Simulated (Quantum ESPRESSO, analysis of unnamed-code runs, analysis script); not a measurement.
**V_O in Al2O3 (R-3c): levels at two cutoffs (Quantum ESPRESSO)**

Aim: the levels and formation energies of V_O in Al2O3 (R-3c), first at a low plane-wave cutoff, which gives cheap structures, then at a higher one. The model is a cell of 80 host atoms with 1 O taken out.

Calculated with Quantum ESPRESSO 7.5; two cutoffs on one cell.

### Step 1. Set-up

The cell holds 79 atoms: 32 Al and 47 O. Cell: a = 10.147 Å, b = 10.147 Å, c = 10.147 Å, α = 55.4°, β = 55.4°, γ = 55.4°. It derives from Al2O3 (space group R-3c). Nearest the centre at fractional (0.625, 0.278, 0.472): Al2 at 1.84 Å, Al41 at 1.84 Å, Al52 at 1.95 Å, Al53 at 1.95 Å, O79 at 2.50 Å, O16 at 2.50 Å, O57 at 2.59 Å, O18 at 2.59 Å.

Coordinates:

```xyz
79
Lattice="4.7131 2.7211 8.5647 -4.7131 2.7211 8.5647 0.0000 -5.4422 8.5647" Properties=species:S:1:pos:R:3 pbc="T T T"
Al    0.0000    0.0000    8.3236
Al    0.0000    0.0000   10.9469
Al    0.0000    0.0000    1.9001
Al    0.0000    0.0000    4.5234
O     0.9151   -1.3605    5.3529
O     1.6358    0.1122    7.4941
O    -1.6358   -0.1122    5.3529
O     0.7207    1.4727    5.3529
O    -0.7207   -1.4727    7.4941
O    -0.9151    1.3605    7.4941
Al    0.0000   -2.7211   12.6060
Al    0.0000   -2.7211   15.2292
Al    0.0000   -2.7211    6.1825
Al    0.0000   -2.7211    8.8057
O     0.9151   -4.0816    9.6353
O     1.6358   -2.6089   11.7764
O    -1.6358   -2.8333    9.6353
O     0.7207   -1.2483    9.6353
O    -0.7207   -4.1938   11.7764
O    -0.9151   -1.3605   11.7764
Al   -2.3565    1.3605   12.6060
Al   -2.3565    1.3605   15.2292
Al   -2.3565    1.3605    6.1825
Al   -2.3565    1.3605    8.8057
O    -1.4415    0.0000    9.6353
O    -0.7207    1.4727   11.7764
O    -3.9923    1.2483    9.6353
O    -1.6358    2.8333    9.6353
O    -3.0773   -0.1122   11.7764
O    -3.2716    2.7211   11.7764
Al   -2.3565   -1.3605   16.8883
Al   -2.3565   -1.3605   19.5116
Al   -2.3565   -1.3605   10.4648
Al   -2.3565   -1.3605   13.0880
O    -1.4415   -2.7211   13.9176
O    -0.7207   -1.2483   16.0588
O    -3.9923   -1.4727   13.9176
O    -1.6358    0.1122   13.9176
O    -3.0773   -2.8333   16.0588
O    -3.2716    0.0000   16.0588
Al    2.3565    1.3605   12.6060
Al    2.3565    1.3605   15.2292
Al    2.3565    1.3605    6.1825
Al    2.3565    1.3605    8.8057
O     3.2716    0.0000    9.6353
O     3.9923    1.4727   11.7764
O     0.7207    1.2483    9.6353
O     3.0773    2.8333    9.6353
O     1.4415    2.7211   11.7764
Al    2.3565   -1.3605   16.8883
Al    2.3565   -1.3605   19.5116
Al    2.3565   -1.3605   10.4648
Al    2.3565   -1.3605   13.0880
O     3.2716   -2.7211   13.9176
O     3.9923   -1.2483   16.0588
O     0.7207   -1.4727   13.9176
O     3.0773    0.1122   13.9176
O     1.6358   -2.8333   16.0588
O     1.4415    0.0000   16.0588
Al    0.0000    2.7211   16.8883
Al    0.0000    2.7211   19.5116
Al    0.0000    2.7211   10.4648
Al    0.0000    2.7211   13.0880
O     0.9151    1.3605   13.9176
O     1.6358    2.8333   16.0588
O    -1.6358    2.6089   13.9176
O     0.7207    4.1938   13.9176
O    -0.7207    1.2483   16.0588
O    -0.9151    4.0816   16.0588
Al    0.0000    0.0000   21.1707
Al    0.0000    0.0000   23.7939
Al    0.0000    0.0000   14.7472
Al    0.0000    0.0000   17.3704
O     0.9151   -1.3605   18.1999
O     1.6358    0.1122   20.3411
O    -1.6358   -0.1122   18.1999
O     0.7207    1.4727   18.1999
O    -0.7207   -1.4727   20.3411
O    -0.9151    1.3605   20.3411
```

The host's dielectric constants go in as inputs: (3.30, 3.30, 3.26) along x, y and z for the electrons alone, (9.71, 9.71, 11.85) along x, y and z with the ions, from a response run on this crystal (DFPT, PBEsol, ph.x of Quantum ESPRESSO) at that run's own cell.

The relaxed host is scaled by −1.4 % along all axes; the dielectric constants are those of the unstrained host.

The cell's shortest repeat is 9.4 Å.

### Step 2. The charge states at 27 Ry

Each charge needs its own total energy at its own relaxed structure. The first state starts from small random displacements of the atoms near the defect, and the others from the structure of a charge already relaxed. A uniform background keeps charged cells neutral.

Method: Quantum ESPRESSO plane-wave DFT, PBEsol, GBRV 1.5 PBEsol potentials. One state in full; the table below says how the others differ.

Input file pw.in:

```
&CONTROL
  calculation = 'relax'
  prefix = 'pwscf'
  outdir = './tmp'
  pseudo_dir = './pseudo'
  tprnfor = .true.
  disk_io = 'low'
  nstep = 70
  forc_conv_thr = 0.0019
  etot_conv_thr = 0.0001
/
&SYSTEM
  ibrav = 0
  nat = 79
  ntyp = 2
  ecutwfc = 27
  ecutrho = 216
  nbnd = 192
  occupations = 'fixed'
  tot_charge = 2
  nosym = .true.
/
&ELECTRONS
  conv_thr = 8d-08
  electron_maxstep = 100
  mixing_beta = 0.5
/
&IONS
  ion_dynamics = 'bfgs'
/
ATOMIC_SPECIES
Al    26.9815 al_pbesol_v1.uspp.F.UPF
O     15.9990 o_pbesol_v1.2.uspp.F.UPF
CELL_PARAMETERS angstrom
   4.7130616106    2.7210874416    8.5646766432
  -4.7130616106    2.7210874416    8.5646766432
   0.0000000000   -5.4421748834    8.5646766432
ATOMIC_POSITIONS crystal
Al     0.3239524844    0.3239524844    0.3239524844
Al     0.4298526644    0.4198731506    0.4269394283
[... 13 atom lines left out ...]
O      0.4730212231    0.1205122878    0.7764552432
[... 1 atom line left out ...]
O      0.3778789007    0.2249955209    0.5275910622
[... 22 atom lines left out ...]
Al     0.8266183640    0.3182271768    0.3278769383
[... 3 atom lines left out ...]
O      0.7217252560    0.0295095230    0.3695268565
[... 1 atom line left out ...]
O      0.5289601205    0.3801833527    0.2168895253
[... 4 atom lines left out ...]
Al     0.5771781500    0.0711942524    0.5696304110
Al     0.6802351080    0.1733474141    0.6715928046
[... 2 atom lines left out ...]
O      0.5244977579    0.3718073412    0.7278608578
O      0.8735548308    0.2173037102    0.5294447036
[... 6 atom lines left out ...]
O      0.7225153440    0.5259070022    0.3805697016
[... 14 atom lines left out ...]
O      0.7734134871    0.9710738673    0.6253738373
K_POINTS crystal
1
0.25 0.25 0.25 1.0
```

Input file pp_potential.in:

```
&INPUTPP
  prefix = 'pwscf'
  outdir = './tmp'
  filplot = 'potential.dat'
  plot_num = 11
/
&PLOT
  nfile = 1
  filepp(1) = 'potential.dat'
  iflag = 3
  output_format = 6
  fileout = 'potential.cube'
/
```

Run with:

```bash
> OMP_NUM_THREADS=1 mpirun -n 4 pw.x -in pw.in > pw.out
> OMP_NUM_THREADS=1 mpirun -n 4 pp.x -in pp_potential.in > pp_potential.out
```

The program printed:

```text
[shortened: banners, details of potentials and solvers, and blank lines are left out]
     one sub-group per band group will be used
     scalapack distributed-memory algorithm (size of sub-group:  2*  2 procs)
     bravais-lattice index     =            0
     lattice parameter (alat)  =      19.1759  a.u.
     unit-cell volume          =    4447.3820 (a.u.)^3
     number of atoms/cell      =           79
     number of atomic types    =            2
     number of electrons       =       376.00
     number of Kohn-Sham states=          192
     kinetic-energy cutoff     =      27.0000  Ry
     charge density cutoff     =     216.0000  Ry
     scf convergence threshold =      8.0E-08
     mixing beta               =       0.5000
     number of iterations used =            8  plain     mixing
     energy convergence thresh.=      1.0E-04
     force convergence thresh. =      1.9E-03
     Exchange-correlation= SLA  PW   PSX  PSC
                           (   1   4  10   8   0   0   0)
[...]
total energy              =   -1738.92962489 Ry
     estimated scf accuracy    <          4.9E-09 Ry
     iteration #  6     ecut=    27.00 Ry     beta= 0.50
[...]
k = 0.0000 0.0000 0.2962 ( 10542 PWs)   bands (ev):
   -11.4963 -10.9652 -10.5820 -10.5096 -10.4339 -10.4065 -10.3623 -10.3441
[...]
highest occupied, lowest unoccupied level (ev):     7.8408   11.4585
!    total energy              =   -1738.92962489 Ry
     estimated scf accuracy    <          2.7E-10 Ry
[...]
convergence has been achieved in   6 iterations
     Forces acting on atoms (cartesian axes, Ry/au):
     atom    1 type  1   force =     0.00016727    0.00003862   -0.00018021
[...]
Total force =     0.005528     Total SCF correction =     0.000034
[...]
bfgs converged in  12 scf cycles and  11 bfgs steps
[...]
End of BFGS Geometry Optimization
     Final energy             =   -1738.9296248941 Ry
[...]
ATOMIC_POSITIONS (crystal)
Al               0.3220185931        0.3218636568        0.3214632535
[...]
JOB DONE.
```

Elapsed: 6.2 min, on 4 MPI ranks of Arm Neoverse V1, shared host; peak memory 1.4 GiB; 25 min of CPU time.

The runs, on 4 MPI ranks of Arm Neoverse V1, shared host:

| charge | moment held (μB) | k-points | occupations | outcome | force calls | largest force component (eV/Å) | time |
| --- | --- | --- | --- | --- | --- | --- | --- |
| +2 | no spin | one point at (¼, ¼, ¼) | fixed | converged | 12 | 0.025 | 6.2 min |
| 0 | no spin | one point at (¼, ¼, ¼) | fixed | converged | 13 | 0.020 | 6.3 min |
| +1 | 1 | one point at (¼, ¼, ¼) | fixed | converged | 10 | 0.028 | 11 min |

### Step 3. The charge states at 40 Ry

Each charge needs its own total energy at its own relaxed structure. These runs start from structures relaxed at a lower cutoff in the same cell. A uniform background keeps charged cells neutral.

Method: Quantum ESPRESSO plane-wave DFT, PBEsol, GBRV 1.5 PBEsol potentials. One state in full; the table below says how the others differ.

Input file pw.in:

```
&CONTROL
  calculation = 'relax'
  prefix = 'pwscf'
  outdir = './tmp'
  pseudo_dir = './pseudo'
  tprnfor = .true.
  disk_io = 'low'
  nstep = 70
  forc_conv_thr = 0.00097
  etot_conv_thr = 0.0001
/
&SYSTEM
  ibrav = 0
  nat = 79
  ntyp = 2
  ecutwfc = 40
  ecutrho = 324
  nbnd = 192
  occupations = 'fixed'
  tot_charge = 2
  nosym = .true.
/
&ELECTRONS
  conv_thr = 8d-08
  electron_maxstep = 100
  mixing_beta = 0.5
/
&IONS
  ion_dynamics = 'bfgs'
/
ATOMIC_SPECIES
Al    26.9815 al_pbesol_v1.uspp.F.UPF
O     15.9990 o_pbesol_v1.2.uspp.F.UPF
CELL_PARAMETERS angstrom
   4.7130616106    2.7210874416    8.5646766432
  -4.7130616106    2.7210874416    8.5646766432
   0.0000000000   -5.4421748834    8.5646766432
ATOMIC_POSITIONS crystal
Al     0.3220185931    0.3218636568    0.3214632535
Al     0.3986165237    0.4449157513    0.4188074266
[... 13 atom lines left out ...]
O      0.4787882730    0.1302779417    0.7642954004
[... 1 atom line left out ...]
O      0.3802155321    0.2251598421    0.5265943422
[... 22 atom lines left out ...]
Al     0.8518987755    0.3308497293    0.3047285803
[... 3 atom lines left out ...]
O      0.7184469995    0.0368435244    0.3774225889
[... 1 atom line left out ...]
O      0.5289619607    0.3748646955    0.2289462424
[... 4 atom lines left out ...]
Al     0.5684212143    0.0558663396    0.5837617421
Al     0.6819475008    0.1659012453    0.6938077988
[... 2 atom lines left out ...]
O      0.5320049145    0.3722939076    0.7126718534
O      0.8701844006    0.2231112777    0.5244460705
[... 6 atom lines left out ...]
O      0.7216586014    0.5208635017    0.3746553693
[... 14 atom lines left out ...]
O      0.7716630453    0.9853757875    0.6193802754
K_POINTS crystal
1
0.25 0.25 0.25 1.0
```

pp_potential.in is that of step 2.

The program printed:

```text
[shortened: banners, details of potentials and solvers, and blank lines are left out]
[banner, memory and clock lines left out]
     one sub-group per band group will be used
     bravais-lattice index     =            0
     lattice parameter (alat)  =      19.1759  a.u.
     unit-cell volume          =    4447.3820 (a.u.)^3
     number of atoms/cell      =           79
     number of atomic types    =            2
     number of electrons       =       376.00
     number of Kohn-Sham states=          192
     kinetic-energy cutoff     =      40.0000  Ry
     charge density cutoff     =     324.0000  Ry
     scf convergence threshold =      8.0E-08
     mixing beta               =       0.5000
     number of iterations used =            8  plain     mixing
     energy convergence thresh.=      1.0E-04
     force convergence thresh. =      9.7E-04
     Exchange-correlation= SLA  PW   PSX  PSC
                           (   1   4  10   8   0   0   0)
     nstep                     =           70
[...]
energy             new  =   -1740.1809400352 Ry
     new trust radius        =       0.0029004114 bohr
[...]
ATOMIC_POSITIONS (crystal)
Al               0.3220260782        0.3218595243        0.3214635262
[...]
Self-consistent Calculation
[...]
k = 0.0000 0.0000 0.2962 ( 18945 PWs)   bands (ev):
   -11.4514 -10.9178 -10.5316 -10.4589 -10.3826 -10.3562 -10.3106 -10.2932
[...]
highest occupied, lowest unoccupied level (ev):     7.8396   11.4476
!    total energy              =   -1740.18117523 Ry
[...]
convergence has been achieved in   6 iterations
     Forces acting on atoms (cartesian axes, Ry/au):
     atom    1 type  1   force =     0.00005470    0.00004568    0.00004936
[...]
Total force =     0.003519     Total SCF correction =     0.000043
[...]
bfgs converged in   3 scf cycles and   2 bfgs steps
[...]
End of BFGS Geometry Optimization
     Final energy             =   -1740.1811752350 Ry
[...]
ATOMIC_POSITIONS (crystal)
Al               0.3220418183        0.3218508846        0.3214679801
```

The job ended after 2.9 min (4 MPI ranks; peak memory 2.4 GiB).

The runs, on 4 MPI ranks of Arm Neoverse V1, shared host:

| charge | moment held (μB) | k-points | occupations | outcome | force calls | largest force component (eV/Å) | time |
| --- | --- | --- | --- | --- | --- | --- | --- |
| +2 | no spin | one point at (¼, ¼, ¼) | fixed | converged | 3 | 0.022 | 2.9 min |
| 0 | no spin | one point at (¼, ¼, ¼) | fixed | converged | 3 | 0.015 | 3 min |
| +1 | 1 | one point at (¼, ¼, ¼) | fixed | converged | 3 | 0.016 | 6.1 min |

### Step 4. Corrections

A charged cell interacts with its periodic copies and the background. The energy of a point charge, screened by the host's static dielectric constant, removes the leading part. The potential at far atoms (Gaussian weight of 0.7 Å), less the host's and less the model's, gives a shift, which enters times the charge. Each cutoff has its own host run, band edges and elemental references.

The cutoff of 27 Ry, by state, in eV:

| charge | moment (μB) | energy over the host, electrons at the valence top | point-charge term | shift at far sites | its spread | correction |
| --- | --- | --- | --- | --- | --- | --- |
| +2 | 0 | 437.496 | 0.921 | -0.194 | 0.078 | 0.533 |
| 0 | 0 | 442.818 | 0.000 | -0.106 | 0.022 | 0.000 |
| +1 | 1 | 440.129 | 0.230 | -0.151 | 0.030 | 0.080 |

The cutoff of 40 Ry, by state, in eV:

| charge | moment (μB) | energy over the host, electrons at the valence top | point-charge term | shift at far sites | its spread | correction |
| --- | --- | --- | --- | --- | --- | --- |
| +2 | 0 | 437.796 | 0.921 | -0.193 | 0.079 | 0.535 |
| 0 | 0 | 443.187 | 0.000 | -0.104 | 0.022 | 0.000 |
| +1 | 1 | 440.461 | 0.230 | -0.149 | 0.031 | 0.081 |

### Step 5. Side by side

Gap and levels in eV, each from its own valence top; in brackets without the correction:

| cutoff | gap | (+2/+1) | (+1/0) |
| --- | --- | --- | --- |
| 27 Ry | 6.420 | 2.179 (2.633) | 2.610 (2.689) |
| 40 Ry | 6.512 | 2.211 (2.665) | 2.645 (2.726) |

Formation energies in eV, Fermi level at the valence top, the exchanged atoms taken from or given to their elements:

| charge | 27 Ry | 40 Ry | difference |
| --- | --- | --- | --- |
| +2 | 1.973 | 1.881 | -0.092 |
| +1 | 4.152 | 4.092 | -0.060 |
| 0 | 6.761 | 6.737 | -0.024 |

### Step 6. Summary of results

```
difference in the gap                    : 0.092 eV
largest difference in a level            : 0.035 eV
largest difference in a formation energy : 0.092 eV
```

What this shows: The corrected levels differ by at most 0.035 eV, at (+1/0), the gaps by 0.092 eV and the formation energies by 0.092 eV. The cutoff of 27 Ry gives (+2/+1) at 2.18 and (+1/0) at 2.61 eV above the valence top, in a gap of 6.42 eV (charges 0 to +2 were run). The cutoff of 40 Ry gives (+2/+1) at 2.21 and (+1/0) at 2.64 eV above the valence top, in a gap of 6.51 eV (charges 0 to +2 were run). From the first structures the second relaxations gained at most 0.003 eV. The remarks that follow take the numbers of the cutoff of 40 Ry. The cell is strained by -1.40 % along each axis, and the dielectric constants are those of the unstrained crystal. The potential shift scatters over the far sites; times the charge that is up to 0.16 eV, a measure of how far the corrections hold. Under Al-rich conditions the lowest formation energy of the charges run is negative for Fermi levels from 0.00 to 1.63 eV. The elemental reference is the O2 molecule, taken at 0 K, with no correction of the binding and no zero-point energy. Core time for the states listed: 1.6 h with the cutoff of 27 Ry, the first from displaced ideal sites and the others chained to it, 48 min with the cutoff of 40 Ry from relaxed ones, on shared hosts. Two cutoffs alone don't show that the higher one is converged. What this leaves open: one k-point off the zone centre stands for the whole zone; PBEsol makes the gap too small and tends to spread out bound carriers.

[Logs are printed without paths, hosts, clocks, repeated set-up lines and the standing remarks that a program may print on its own settings, such as how far it seeks lower states.]

[Hosts, paths, dates, database ids (printed as entryN), source tags and the programs' standing remarks are cut or masked in the printed files.]

[Where a table of states has a column of steps, it counts the stored structures, which are thinned; the runs took as many ionic steps or more.]

[For some hosts the program warned that the k-mesh of the response run may be too coarse for force constants and the static dielectric constant; such warnings are not shown here.]
